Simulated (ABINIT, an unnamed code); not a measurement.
# A GW chain in ABINIT: Cs2LiGaF6 (P-3m1)

Aim: the G0W0 gap of Cs2LiGaF6 (P-3m1) on LDA, step by step.

Calculated with ABINIT 10.8.3; LDA and many-body steps on it, plane waves.

## Step 1: Starting point

Symmetry: P-3m1, No. 164, trigonal system. The conventional cell has a = 6.249 Å, b = 6.249 Å, c = 5.086 Å, α = 90.00°, β = 90.00°, γ = 120.00°. Nearest to Cs lie 12 F at 3.14 to 3.33 Å. Li has 6 F at 2.01 Å nearest. Ga has 6 F at 1.93 Å nearest. Nearest to F lie 1 Ga at 1.93 Å and 1 Li at 2.01 Å and 4 Cs at 3.14 to 3.33 Å. Farther neighbours and most contacts between anions are not listed.

The cell and positions come from the Crystallography Open Database and are kept as given unless a step says otherwise. Spin-orbit coupling is left out unless a step names it.

## Step 2: Ground state

This step: ABINIT 10.8.3; DFT, LDA, plane waves, norm-conserving pseudopotentials.

The ground-state density comes first.

Input file run.abi:

```
acell 3*1.0 Angstrom
rprim 
  6.248999999972 0.000000000007 0.000000000000
  -3.124499999992 5.411792748221 0.000000000000
  0.000000000000 0.000000000000 5.086000000000
ntypat 4
znucl 55 3 31 9
natom 10
typat 1 1 2 3 4 4 4 4 4 4
xred 
  0.333333333333 0.666666666667 0.269900000000
  0.666666666667 0.333333333333 0.730100000000
  0.000000000000 0.000000000000 0.500000000000
  0.000000000000 0.000000000000 0.000000000000
  0.139000000000 0.278000000000 0.761800000000
  0.722000000000 0.861000000000 0.761800000000
  0.139000000000 0.861000000000 0.761800000000
  0.278000000000 0.139000000000 0.238200000000
  0.861000000000 0.722000000000 0.238200000000
  0.861000000000 0.139000000000 0.238200000000
pp_dirpath "pseudos"
pseudos "Cs.upf, Li.upf, Ga.upf, F.upf"
ecut 45
ngkpt 3 3 4
nshiftk 1
shiftk 0 0 0
kptopt 1
chksymbreak 0
nband 51
occopt 1
tolvrs 1e-08
nstep 60
prtwf 0
optforces 0
optstress 0
indata_prefix "in"
outdata_prefix "out"
tmpdata_prefix "tmp"
```

Launch:

```sh
$ OMP_NUM_THREADS=1 mpirun -n 4 abinit run.abi > log
```

Numbers of over 12 decimals in the logs are rounded to 6 here.

Output:

```text
.Version 10.8.3 of ABINIT. v10.8.2 released Aug 2026.

 Symmetries : space group P-3 m 1 (#164); Bravais hP (primitive hexag.)
================================================================================
 Values of the parameters that define the memory need of the present run
     intxc =       0    ionmov =       0      iscf =       7    lmnmax =       8
     lnmax =       8     mgfft =      72  mpssoang =       4    mqgrid =    3089
     natom =      10  nloc_mem =       1    nspden =       1   nspinor =       1
    nsppol =       1      nsym =      12    n1xccc =    2501    ntypat =       4
    occopt =       1   xclevel =       1
-    mband =          51        mffmem =           1         mkmem =           3
       mpw =       16782          nfft =      311040          nkpt =          10
================================================================================
  Rough estimation (10% accuracy) of disk space for files :
================================================================================

--------------------------------------------------------------------------------
------------- Echo of variables that govern the present computation ------------
--------------------------------------------------------------------------------
 -outvars: echo values of preprocessed input variables --------
            acell      1.8897261259E+00  1.8897261259E+00  1.8897261259E+00 Bohr

      chksymbreak           0
             ecut      4.50000000E+01 Hartree
-          fftalg         312

              ixc       -1012
              kpt      0.00000000E+00  0.00000000E+00  0.00000000E+00
                       3.33333333E-01  0.00000000E+00  0.00000000E+00
                       3.33333333E-01  3.33333333E-01  0.00000000E+00
                       0.00000000E+00  0.00000000E+00  2.50000000E-01
                       3.33333333E-01  0.00000000E+00  2.50000000E-01
                      -3.33333333E-01  0.00000000E+00  2.50000000E-01
                       3.33333333E-01  3.33333333E-01  2.50000000E-01
                       0.00000000E+00  0.00000000E+00  5.00000000E-01
                       3.33333333E-01  0.00000000E+00  5.00000000E-01
                       3.33333333E-01  3.33333333E-01  5.00000000E-01
         kptrlatt        3    0    0      0    3    0      0    0    4
          kptrlen      3.54266957E+01
P           mkmem           3
            natom          10
            nband          51
            ngfft          72      72      60
             nkpt          10
            nstep          60
             nsym          12
           ntypat           4
              occ      2.000000  2.000000  2.000000  2.000000  2.000000  2.000000
                       2.000000  2.000000  2.000000  2.000000  2.000000  2.000000
                       2.000000  2.000000  2.000000  2.000000  2.000000  2.000000
                       2.000000  2.000000  2.000000  2.000000  2.000000  2.000000
                       2.000000  2.000000  2.000000  2.000000  2.000000  2.000000
                       2.000000  2.000000  2.000000  2.000000  2.000000  2.000000
                       2.000000  2.000000  2.000000  2.000000  2.000000  2.000000
                       0.000000  0.000000  0.000000  0.000000  0.000000  0.000000
                       0.000000  0.000000  0.000000
        optforces           0
        optstress           0
            prtwf           0
            rprim      6.2490000000E+00  7.0000000000E-12  0.0000000000E+00
[...]
spgroup         164

           tolvrs      1.00000000E-08

             xred      3.3333333333E-01  6.6666666667E-01  2.6990000000E-01
[...]
znucl       55.00000    3.00000   31.00000    9.00000

================================================================================

 chkinp: Checking input parameters for consistency.

================================================================================
== DATASET  1 ==================================================================
-   mpi_nproc: 4, omp_nthreads: 1 (-1 if OMP is not activated)

--- !DatasetInfo
iteration_state: {dtset: 1, }
dimensions: {natom: 10, nkpt: 10, mband: 51, nsppol: 1, nspinor: 1, nspden: 1, mpw: 16782, }
cutoff_energies: {ecut:  45.0, pawecutdg:  -1.0, }
electrons: {nelect:   8.40000000E+01, charge:   0.00000000E+00, occopt:   1.00000000E+00, tsmear:   1.00000000E-02, }

 Real(R)+Recip(G) space primitive vectors, cartesian coordinates (Bohr,Bohr^-1):
 R(1)= 11.8088986  0.0000000  0.0000000  G(1)=  0.0846819  0.0488911  0.0000000
 R(2)= -5.9044493 10.2268061  0.0000000  G(2)=  0.0000000  0.0977822  0.0000000
 R(3)=  0.0000000  0.0000000  9.6111471  G(3)=  0.0000000  0.0000000  0.1040459
 Unit cell volume ucvol=  1.1607124E+03 bohr^3
 Angles (23,13,12)=  9.00000000E+01  9.00000000E+01  1.20000000E+02 degrees

 getcut: wavevector=  0.0000  0.0000  0.0000  ngfft=  72  72  60
         ecut(hartree)=     45.000   => boxcut(ratio)=   2.01907

--- Pseudopotential description ------------------------------------------------
- Cs Generated using ONCVPSP code by D. R. Hamann
- 55.00000   9.00000  201201                  znucl, zion, pspdat
12 -1012 3 -1 2328                            pspcod,pspxc,lmax,lloc,mmax
     nproj     2     2     2     2
  pspatm : epsatm=   21.68725381
         --- l  ekb(1:nproj) -->
[...]
--- l  ekb(1:nproj) -->
[...]
2   -2.364936
 pspatm: atomic psp has been read  and splines computed

   8.12481486E+03                                ecore*ucvol(ha*bohr**3)
--------------------------------------------------------------------------------

_setup2: Arith. and geom. avg. npw (full set) are   16735.583   16735.570

================================================================================

--- !BeginCycle
iteration_state: {dtset: 1, }
solver: {iscf: 7, nstep: 60, nline: 4, wfoptalg: 0, }
tolerances: {tolvrs: 1.00E-08, }

     iter   Etot(hartree)      deltaE(h)  residm     vres2
 ETOT  1  -438.77505308581    -4.388E+02 4.353E-01 4.324E+04
 ETOT  2  -440.10756744826    -1.333E+00 1.372E-01 7.866E+04
 ETOT  3  -449.09492187790    -8.987E+00 1.144E-01 9.093E+03
 ETOT  4  -449.49687149047    -4.019E-01 2.220E-02 6.483E+03
 ETOT  5  -449.71652986086    -2.197E-01 1.095E-02 3.826E+03
 ETOT  6  -449.92645858779    -2.099E-01 1.468E-02 1.316E+03
 ETOT  7  -450.02902749487    -1.026E-01 3.076E-02 3.346E+01
 ETOT  8  -450.03157128848    -2.544E-03 4.225E-02 2.218E+00
 ETOT  9  -450.03153742625     3.386E-05 5.063E-03 2.799E+00
 ETOT 10  -450.03177686659    -2.394E-04 4.372E-03 3.522E-03
 ETOT 11  -450.03177735298    -4.864E-07 9.409E-04 2.680E-03
 ETOT 12  -450.03177790466    -5.517E-07 7.441E-04 6.199E-05
 ETOT 13  -450.03177792225    -1.759E-08 2.956E-04 7.631E-06
 ETOT 14  -450.03177792435    -2.104E-09 6.349E-04 1.145E-07
 ETOT 15  -450.03177792435    -1.364E-12 4.624E-04 4.756E-09

 At SCF step   15       vres2   =  4.76E-09 < tolvrs=  1.00E-08 =>converged.

--- !ResultsGS
iteration_state: {dtset: 1, }
comment   : Summary of ground state results
lattice_vectors:
- [ 11.8088986,   0.0000000,   0.0000000, ]
- [ -5.9044493,  10.2268061,   0.0000000, ]
- [  0.0000000,   0.0000000,   9.6111471, ]
lattice_lengths: [  11.80890,   11.80890,    9.61115, ]
lattice_angles: [ 90.000,  90.000, 120.000, ] # degrees, (23, 13, 12)
lattice_volume:   1.1607124E+03
convergence: {deltae: -1.364E-12, res2:  4.756E-09, residm:  4.624E-04, diffor:  0.000E+00, }
etotal    :  -4.50031778E+02
entropy   :   0.00000000E+00
fermie    :  -2.25003925E-02
cartesian_stress_tensor: null
pressure_GPa: null
xred      :
- [  3.3333E-01,   6.6667E-01,   2.6990E-01, Cs]
- [  6.6667E-01,   3.3333E-01,   7.3010E-01, Cs]
- [  0.0000E+00,   0.0000E+00,   5.0000E-01, Li]
- [  0.0000E+00,   0.0000E+00,  -5.5511E-17, Ga]
- [  1.3900E-01,   2.7800E-01,   7.6180E-01,  F]
- [  7.2200E-01,   8.6100E-01,   7.6180E-01,  F]
- [  1.3900E-01,   8.6100E-01,   7.6180E-01,  F]
- [  2.7800E-01,   1.3900E-01,   2.3820E-01,  F]
- [  8.6100E-01,   7.2200E-01,   2.3820E-01,  F]
- [  8.6100E-01,   1.3900E-01,   2.3820E-01,  F]
cartesian_forces: null
force_length_stats: {min: null, max: null, mean: null, }

 Integrated electronic density in atomic spheres:
 ------------------------------------------------
 Atom  Sphere_radius  Integrated_density
[...]
================================================================================

 ----iterations are completed or convergence reached----

 Mean square residual over all n,k,spin=   11.786E-07; max=  46.235E-05
 reduced coordinates (array xred) for   10 atoms
[...]
0.139000000000      0.861000000000      0.761800000000
       0.278000000000      0.139000000000      0.238200000000
       0.861000000000      0.722000000000      0.238200000000
       0.861000000000      0.139000000000      0.238200000000
 rms dE/dt=  0.0000E+00; max dE/dt=  0.0000E+00; dE/dt below (all hartree)
    1       0.000000000000      0.000000000000      0.000000000000
    2       0.000000000000      0.000000000000      0.000000000000
    3       0.000000000000      0.000000000000      0.000000000000
    4       0.000000000000      0.000000000000      0.000000000000
    5       0.000000000000      0.000000000000      0.000000000000
    6       0.000000000000      0.000000000000      0.000000000000
    7       0.000000000000      0.000000000000      0.000000000000
    8       0.000000000000      0.000000000000      0.000000000000
    9       0.000000000000      0.000000000000      0.000000000000
   10       0.000000000000      0.000000000000      0.000000000000

 cartesian coordinates (angstrom) at end:
[...]
6      1.821583     4.659554     3.874515
    7     -1.821583     4.659554     3.874515
    8      1.302916     0.752239     1.211485
    9      3.124500     3.907314     1.211485
   10      4.946083     0.752239     1.211485
 length scales=  1.889726125908  1.889726125908  1.889726125908 bohr
              =  1.000000000000  1.000000000000  1.000000000000 angstroms
 prteigrs : about to open file out_EIG
 Fermi (or HOMO) energy (hartree) =  -0.02250   Average Vxc (hartree)=  -0.35506
 Eigenvalues (hartree) for nkpt=  10  k points:
 kpt#   1, nband= 51, wtk=  0.02778, kpt=  0.0000  0.0000  0.0000 (reduced coord)
  -5.14118   -3.34628   -3.34628   -3.34566   -1.48437   -0.75060   -0.73137   -0.72545
  -0.72545   -0.72268   -0.72268   -0.65053   -0.64916   -0.43618   -0.43511   -0.43511
  -0.43129   -0.43129   -0.20065   -0.18627   -0.18627   -0.16799   -0.16799   -0.16271
  -0.15802   -0.12736   -0.10563   -0.10563   -0.08368   -0.06226   -0.06226   -0.04933
  -0.04933   -0.04168   -0.04168   -0.04013   -0.03899   -0.02977   -0.02977   -0.02759
  -0.02759   -0.02250    0.19775    0.28487    0.32475    0.32475    0.32876    0.32876
   0.33152    0.34150    0.34150
 prteigrs : prtvol=0 or 1, do not print more k-points.

--- !EnergyTerms
iteration_state     : {dtset: 1, }
comment             : Components of total free energy in Hartree
kinetic             :  2.33272201241503E+02
hartree             :  2.26277449981695E+02
xc                  : -7.31891620045386E+01
Ewald energy        : -1.81274434024257E+02
psp_core            :  6.99985162633646E+00
local_psp           : -5.88995270793710E+02
non_local_psp       : -7.31224139513810E+01
total_energy        : -4.50031777924352E+02
total_energy_eV     : -1.22459885320651E+04
band_energy         : -5.34262214658725E+01

== END DATASET(S) ==============================================================
================================================================================

 -outvars: echo values of variables after computation  --------
           etotal     -4.5003177792E+02
            nband          51
             nkpt          10
          spgroup         164
 [... the other variables as echoed above ...]

 Calculation completed.
```

Elapsed: 3.1 min, on 4 MPI ranks of Intel Xeon Platinum 8488C (Sapphire Rapids), shared host; peak memory 0.73 GiB.

This step gave:

```
total energy               : -12245.9885 eV
gap                        : 5.993 eV
k of the valence top       : 0, 0, 0
k of the conduction bottom : 0, 0, 0
least direct gap           : 5.993 eV
```

The gap is direct, at Γ.

(Part 1 of 3 ends here.)

[Paths, hosts, dates, memory and timing lines, banners, echoed tables and standing remarks are left out of the program output.]

[Logs are printed without paths, hosts, clocks, repeated set-up lines and the standing remarks that a program may print on its own settings, such as how far it seeks lower states.]

[Runs of the session that timed out or met a known fault of the program may be left out.]

[Hosts, paths, dates, database ids (printed as entryN), source tags and the programs' standing remarks are cut or masked in the printed files.]

[G0W0 gaps are taken among the corrected bands and points alone; a level outside them can change the order at an edge.]

[Where the unnamed code stands beside ABINIT at settings called matched, ABINIT's density can come from a denser mesh and the files from another edition; pairs whose starting gaps differed by over 0.03 eV were left out, so agreement reads better than it is.]
